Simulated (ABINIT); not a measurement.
## Quasiparticle gap of CaF2 (Fluorite) in ABINIT

How does a plane-wave GW calculation on CaF2 (Fluorite) run from the first input to the gap?

Calculated with ABINIT 10.8.3; PBE and many-body steps on it, plane waves.

Most raw output is cut from this account.

## Step 1: The starting structure

It takes space group Fm-3m (No. 225, cubic). The conventional cell has a = 5.462 Å, b = 5.462 Å, c = 5.462 Å, α = 90.00°, β = 90.00°, γ = 90.00°. Ca has 8 F at 2.37 Å nearest. F has 4 Ca at 2.37 Å nearest. Farther neighbours and most contacts between anions are not listed.

The cell and positions come from the Crystallography Open Database and are kept as given unless a step says otherwise.

## Step 2: Ground state

This step: ABINIT 10.8.3; DFT, PBE, plane waves, norm-conserving pseudopotentials.

The ground-state density comes first.

Input file run.abi:

```
acell 3*1.0 Angstrom
rprim 
  -0.000000000000 2.731000000000 2.731000000000
  2.731000000000 0.000000000000 2.731000000000
  2.731000000000 2.731000000000 -0.000000000000
ntypat 2
znucl 20 9
natom 3
typat 1 2 2
xred 
  0.000000000000 0.000000000000 0.000000000000
  0.250000000000 0.250000000000 0.250000000000
  0.750000000000 0.750000000000 0.750000000000
pp_dirpath "pseudos"
pseudos "Ca.upf, F.upf"
ecut 36
ngkpt 6 6 6
nshiftk 1
shiftk 0 0 0
kptopt 1
chksymbreak 0
nband 17
occopt 1
tolvrs 1e-10
nstep 60
prtwf 0
optforces 0
optstress 0
indata_prefix "in"
outdata_prefix "out"
tmpdata_prefix "tmp"
```

Run with:

```
$ OMP_NUM_THREADS=1 mpirun -n 4 abinit run.abi > log
```

Run time: 11 s. Hardware: 4 MPI ranks of Intel Xeon 6975P-C (Granite Rapids), shared host; peak memory 0.32 GiB; 38 s of CPU time.

This step gave:

| Item | Value |
| --- | --- |
| total energy | -2402.3501 eV |
| gap | 7.332 eV |
| k of the valence top | 0.5, 0.5, 0 |
| k of the conduction bottom | 0, 0, 0 |
| least direct gap | 7.585 eV |

The gap is indirect, with the least direct gap 0.25 eV higher.

## Step 3: Bands along the symmetry lines

Levels along a band path, at the cheap level, show where the edges lie and whether the meshes to come will hold them.

Input file run.abi:

```
acell 3*1.0 Angstrom
rprim 
  -0.000000000000 2.731000000000 2.731000000000
  2.731000000000 0.000000000000 2.731000000000
  2.731000000000 2.731000000000 -0.000000000000
ntypat 2
znucl 20 9
natom 3
typat 1 2 2
xred 
  0.000000000000 0.000000000000 0.000000000000
  0.250000000000 0.250000000000 0.250000000000
  0.750000000000 0.750000000000 0.750000000000
pp_dirpath "pseudos"
pseudos "Ca.upf, F.upf"
ecut 36
iscf -2
irdden 1
kptopt 0
nkpt 50
kpt 
  0.00000000 0.00000000 0.00000000
  0.06250000 0.00000000 0.06250000
  0.12500000 0.00000000 0.12500000
  0.18750000 0.00000000 0.18750000
  0.25000000 0.00000000 0.25000000
  0.31250000 0.00000000 0.31250000
  0.37500000 0.00000000 0.37500000
  0.43750000 0.00000000 0.43750000
  0.50000000 0.00000000 0.50000000
  0.51562500 0.03125000 0.51562500
  0.53125000 0.06250000 0.53125000
  0.54687500 0.09375000 0.54687500
  0.56250000 0.12500000 0.56250000
  0.57812500 0.15625000 0.57812500
  0.59375000 0.18750000 0.59375000
  0.60937500 0.21875000 0.60937500
  0.62500000 0.25000000 0.62500000
  0.37500000 0.37500000 0.75000000
  0.32812500 0.32812500 0.65625000
  0.28125000 0.28125000 0.56250000
  0.23437500 0.23437500 0.46875000
  0.18750000 0.18750000 0.37500000
  0.14062500 0.14062500 0.28125000
  0.09375000 0.09375000 0.18750000
  0.04687500 0.04687500 0.09375000
  0.00000000 0.00000000 0.00000000
  0.06250000 0.06250000 0.06250000
  0.12500000 0.12500000 0.12500000
  0.18750000 0.18750000 0.18750000
  0.25000000 0.25000000 0.25000000
  0.31250000 0.31250000 0.31250000
  0.37500000 0.37500000 0.37500000
  0.43750000 0.43750000 0.43750000
  0.50000000 0.50000000 0.50000000
  0.50000000 0.46875000 0.53125000
  0.50000000 0.43750000 0.56250000
  0.50000000 0.40625000 0.59375000
  0.50000000 0.37500000 0.62500000
  0.50000000 0.34375000 0.65625000
  0.50000000 0.31250000 0.68750000
  0.50000000 0.28125000 0.71875000
  0.50000000 0.25000000 0.75000000
  0.50000000 0.21875000 0.71875000
  0.50000000 0.18750000 0.68750000
  0.50000000 0.15625000 0.65625000
  0.50000000 0.12500000 0.62500000
  0.50000000 0.09375000 0.59375000
  0.50000000 0.06250000 0.56250000
  0.50000000 0.03125000 0.53125000
  0.50000000 0.00000000 0.50000000
istwfk *1
nband 19
nbdbuf 2
tolwfr 1e-08
nstep 40
prtwf 0
prtvol 0
indata_prefix "in"
outdata_prefix "out"
tmpdata_prefix "tmp"
```

Wall time 13 s (4 MPI ranks); peak memory 0.31 GiB; 45 s of CPU time.

This step gave:

```
gap                        : 7.332 eV
k of the valence top       : 0.5, 0, 0.5
k of the conduction bottom : 0, 0, 0
least direct gap           : 7.585 eV
```

The gap is 7.332 eV, as in the run before at this level.

Electronic bands along the path, in eV, zero at the top of the highest filled band:

| point | band 9 | band 10 | band 11 | band 12 | band 13 | band 14 | band 15 | band 16 |
| --- | --- | --- | --- | --- | --- | --- | --- | --- |
| Γ | -2.09 | -0.25 | -0.25 | -0.25 | 7.33 | 9.19 | 9.19 | 11.23 |
| halfway | -1.60 | -1.13 | -0.25 | -0.25 | 8.63 | 9.51 | 9.61 | 10.51 |
| X | -1.64 | -0.36 | -0.36 | 0.00 | 8.14 | 9.54 | 10.10 | 10.88 |
| halfway | -1.60 | -0.43 | -0.38 | -0.02 | 8.22 | 9.59 | 10.02 | 10.67 |
| U | -1.49 | -0.64 | -0.44 | -0.10 | 8.40 | 9.73 | 9.83 | 10.36 |
| jump to K | -1.49 | -0.64 | -0.44 | -0.10 | 8.40 | 9.73 | 9.83 | 10.36 |
| halfway | -1.33 | -1.17 | -0.80 | -0.22 | 8.82 | 9.29 | 9.58 | 10.57 |
| Γ | -2.09 | -0.25 | -0.25 | -0.25 | 7.33 | 9.19 | 9.19 | 11.23 |
| halfway | -1.67 | -0.81 | -0.50 | -0.50 | 8.63 | 9.30 | 9.30 | 10.85 |
| L | -1.28 | -1.23 | -0.83 | -0.83 | 9.40 | 9.40 | 9.77 | 10.77 |
| halfway | -1.26 | -0.96 | -0.49 | -0.42 | 8.75 | 9.58 | 9.88 | 10.33 |
| W | -1.03 | -1.03 | -0.27 | -0.09 | 8.47 | 9.76 | 9.95 | 9.95 |
| halfway | -1.47 | -0.56 | -0.32 | -0.04 | 8.29 | 9.64 | 9.95 | 10.48 |
| X | -1.64 | -0.36 | -0.36 | 0.00 | 8.14 | 9.54 | 10.10 | 10.88 |

## Step 4: Empty states on the mesh, 4×4×4 mesh, 86 bands

The sums over transitions need many empty states on a uniform mesh; this step solves for them.

Input file run.abi:

```
acell 3*1.0 Angstrom
rprim 
  -0.000000000000 2.731000000000 2.731000000000
  2.731000000000 0.000000000000 2.731000000000
  2.731000000000 2.731000000000 -0.000000000000
ntypat 2
znucl 20 9
natom 3
typat 1 2 2
xred 
  0.000000000000 0.000000000000 0.000000000000
  0.250000000000 0.250000000000 0.250000000000
  0.750000000000 0.750000000000 0.750000000000
pp_dirpath "pseudos"
pseudos "Ca.upf, F.upf"
ecut 36
ngkpt 4 4 4
nshiftk 1
shiftk 0 0 0
kptopt 1
chksymbreak 0
irdden 1
istwfk *1
nband 86
prtvol 0
optdriver 6
gwr_task "HDIAGO"
paral_kgb 0
occopt 1
indata_prefix "in"
outdata_prefix "out"
tmpdata_prefix "tmp"
```

Elapsed: 32 s, on 4 MPI ranks; peak memory 2 GiB.

Numbers from this step:

```yaml
gap: 7.332 eV
k_of_the_valence_top: 0.5, 0.5, 0
k_of_the_conduction_bottom: 0, 0, 0
least_direct_gap: 7.585 eV
k_points_computed: 8
lowest_point_of_the_top_converged_band_above_the_valence_top: 73.7226 eV
```

On this mesh the gap is 7.332 eV.

## Step 5: Screening, 4×4×4 mesh, 78 bands, screening to 136.1 eV

The RPA dielectric matrix is built and inverted for each q.

This step: RPA screening on PBE, plane waves, norm-conserving pseudopotentials.

run.abi, as its differences from that of step 4:

```diff
@@ -21,10 +21,11 @@
 chksymbreak 0
-irdden 1
 istwfk *1
-nband 86
-prtvol 0
-optdriver 6
-gwr_task "HDIAGO"
-paral_kgb 0
 occopt 1
+irdwfk 1
+optdriver 3
+nband 78
+ecuteps 5
+inclvkb 2
+awtr 1
+symchi 1
 indata_prefix "in"
```

Elapsed: 18 s, on 4 MPI ranks; peak memory 0.68 GiB; 65 s of CPU time.

Numbers from this step:

```
ε∞ with local fields, on this mesh, along the program's q direction : 2.179
the same without local fields                                       : 2.355
plasma frequency                                                    : 28.50 eV
plane waves in the screening matrix                                 : 137
```

Local fields lower ε∞ by 7 %. On a Γ-centred mesh this coarse the value itself is usually too large, while a short band sum pulls it down.

## Step 6: Self-energy, 4×4×4 mesh, 78 bands, screening to 136.1 eV

The self-energy is evaluated for the states that the input lists, and the levels follow from it, in one-shot runs by the linearised quasiparticle equation.

This step: G0W0 on PBE, plane waves, norm-conserving pseudopotentials.

run.abi, as its differences from that of step 5:

```diff
@@ -24,8 +24,17 @@
 irdwfk 1
-optdriver 3
+optdriver 4
 nband 78
+gwcalctyp 0
+ecutsigx 36
+symsigma 1
+nkptgw 2
+kptgw 
+  0.5000000000 0.5000000000 0.0000000000
+  0.0000000000 0.0000000000 0.0000000000
+bdgw 
+  10 14
+  10 15
 ecuteps 5
-inclvkb 2
-awtr 1
-symchi 1
+irdscr 1
+ppmodel 1
 indata_prefix "in"
```

Wall time 6.2 s (4 MPI ranks); peak memory 0.63 GiB.

This step gave:

```
G0W0 gap on the points computed              : 10.24 eV
starting gap on the mesh                     : 7.332 eV
k of the valence top                         : 0.5, 0.5, 0
k of the conduction bottom                   : 0, 0, 0
Z at the valence top                         : 0.819
Z at the conduction bottom                   : 0.892
least direct G0W0 gap on the computed points : 10.56 eV
```

The gap on the mesh goes from 7.33 eV to 10.24 eV, a correction of +2.90 eV.

Limits: finite bands, cutoff and mesh; coarse k mesh. v1 is the top filled band, c1 the lowest empty one. Levels before and after the correction, in eV, zero at the valence-band top of each column:

|  | conduction bottom | valence top |
| --- | --- | --- |
| Kohn-Sham | 7.33 | 0.00 |
| G0W0 | 10.24 | 0.00 |

|  | level | energy (eV) |
| --- | --- | --- |
| Kohn-Sham | (0.5 0.5 0) v3-v2 | -0.358 |
| Kohn-Sham | (0.5 0.5 0) v1 | 0.000 |
| Kohn-Sham | (0.5 0.5 0) c1 | 8.145 |
| Kohn-Sham | (0.5 0.5 0) c2 | 9.541 |
| Kohn-Sham | Γ v3-v1 | -0.253 |
| Kohn-Sham | Γ c1 | 7.332 |
| Kohn-Sham | Γ c2-c3 | 9.190 |
| G0W0 | (0.5 0.5 0) v3-v2 | -0.410 |
| G0W0 | (0.5 0.5 0) v1 | 0.000 |
| G0W0 | (0.5 0.5 0) c1 | 12.556 |
| G0W0 | (0.5 0.5 0) c2 | 14.849 |
| G0W0 | Γ v3-v1 | -0.324 |
| G0W0 | Γ c1 | 10.236 |
| G0W0 | Γ c2-c3 | 14.461 |

## Step 7: Where the time went

Times are wall times on 4 MPI ranks of Intel Xeon 6975P-C (Granite Rapids), shared host, good to a factor of about two.

| step | time | share | memory (GiB) |
| --- | --- | --- | --- |
| ground state | 11 s | 14 % | 0.32 |
| bands along the symmetry lines | 13 s | 16 % | 0.31 |
| empty states on the mesh | 32 s | 40 % | 2.0 |
| screening | 18 s | 23 % | 0.68 |
| self-energy | 6.2 s | 8 % | 0.63 |

## Step 8: Summary of results

| Item | Value |
| --- | --- |
| PBE gap | 7.33 eV, indirect |
| G0W0 gap on the mesh | 10.24 eV |
| GW settings | 4×4×4 mesh, 78 bands, screening to 136.1 eV, Godby-Needs plasmon pole |
| known limits | not at the basis limit; coarse k mesh |

What this shows: G0W0 moves the gap on the mesh from 7.33 eV to 10.24 eV (+2.90 eV), with Z of 0.82 and 0.89 at the edges. Local fields lower the RPA ε∞ on this mesh from 2.36 to 2.18; a Γ-centred mesh this coarse tends to raise both, most where the direct gap is narrow, while a short band sum lowers them. Only 2 of the mesh's irreducible points were corrected, so a valley elsewhere could overtake. The dearest step here is «empty states on the mesh». Bands and cutoff are finite, so the gap is not at the basis limit. The miss can reach some tenths of an eV and take either sign; the mesh is an error of its own. In the G0W0 run levels were corrected at 2 k points alone, so a gap called «on the mesh» is the least over those, and an edge elsewhere would be missed. The 4×4×4 mesh is coarse for this cell, which bears on the long-range parts of exchange and screening.

[Paths, hosts, dates, memory and timing lines, banners, echoed tables and standing remarks are left out of the program output.]

[Logs are printed without paths, hosts, clocks, repeated set-up lines and the standing remarks that a program may print on its own settings, such as how far it seeks lower states.]

[Runs of the session that timed out or met a known fault of the program may be left out.]

[Hosts, paths, dates, database ids (printed as entryN), source tags and the programs' standing remarks are cut or masked in the printed files.]

[G0W0 gaps are taken among the corrected bands and points alone; a level outside them can change the order at an edge.]

[Where the unnamed code stands beside ABINIT at settings called matched, ABINIT's density can come from a denser mesh and the files from another edition; pairs whose starting gaps differed by over 0.03 eV were left out, so agreement reads better than it is.]
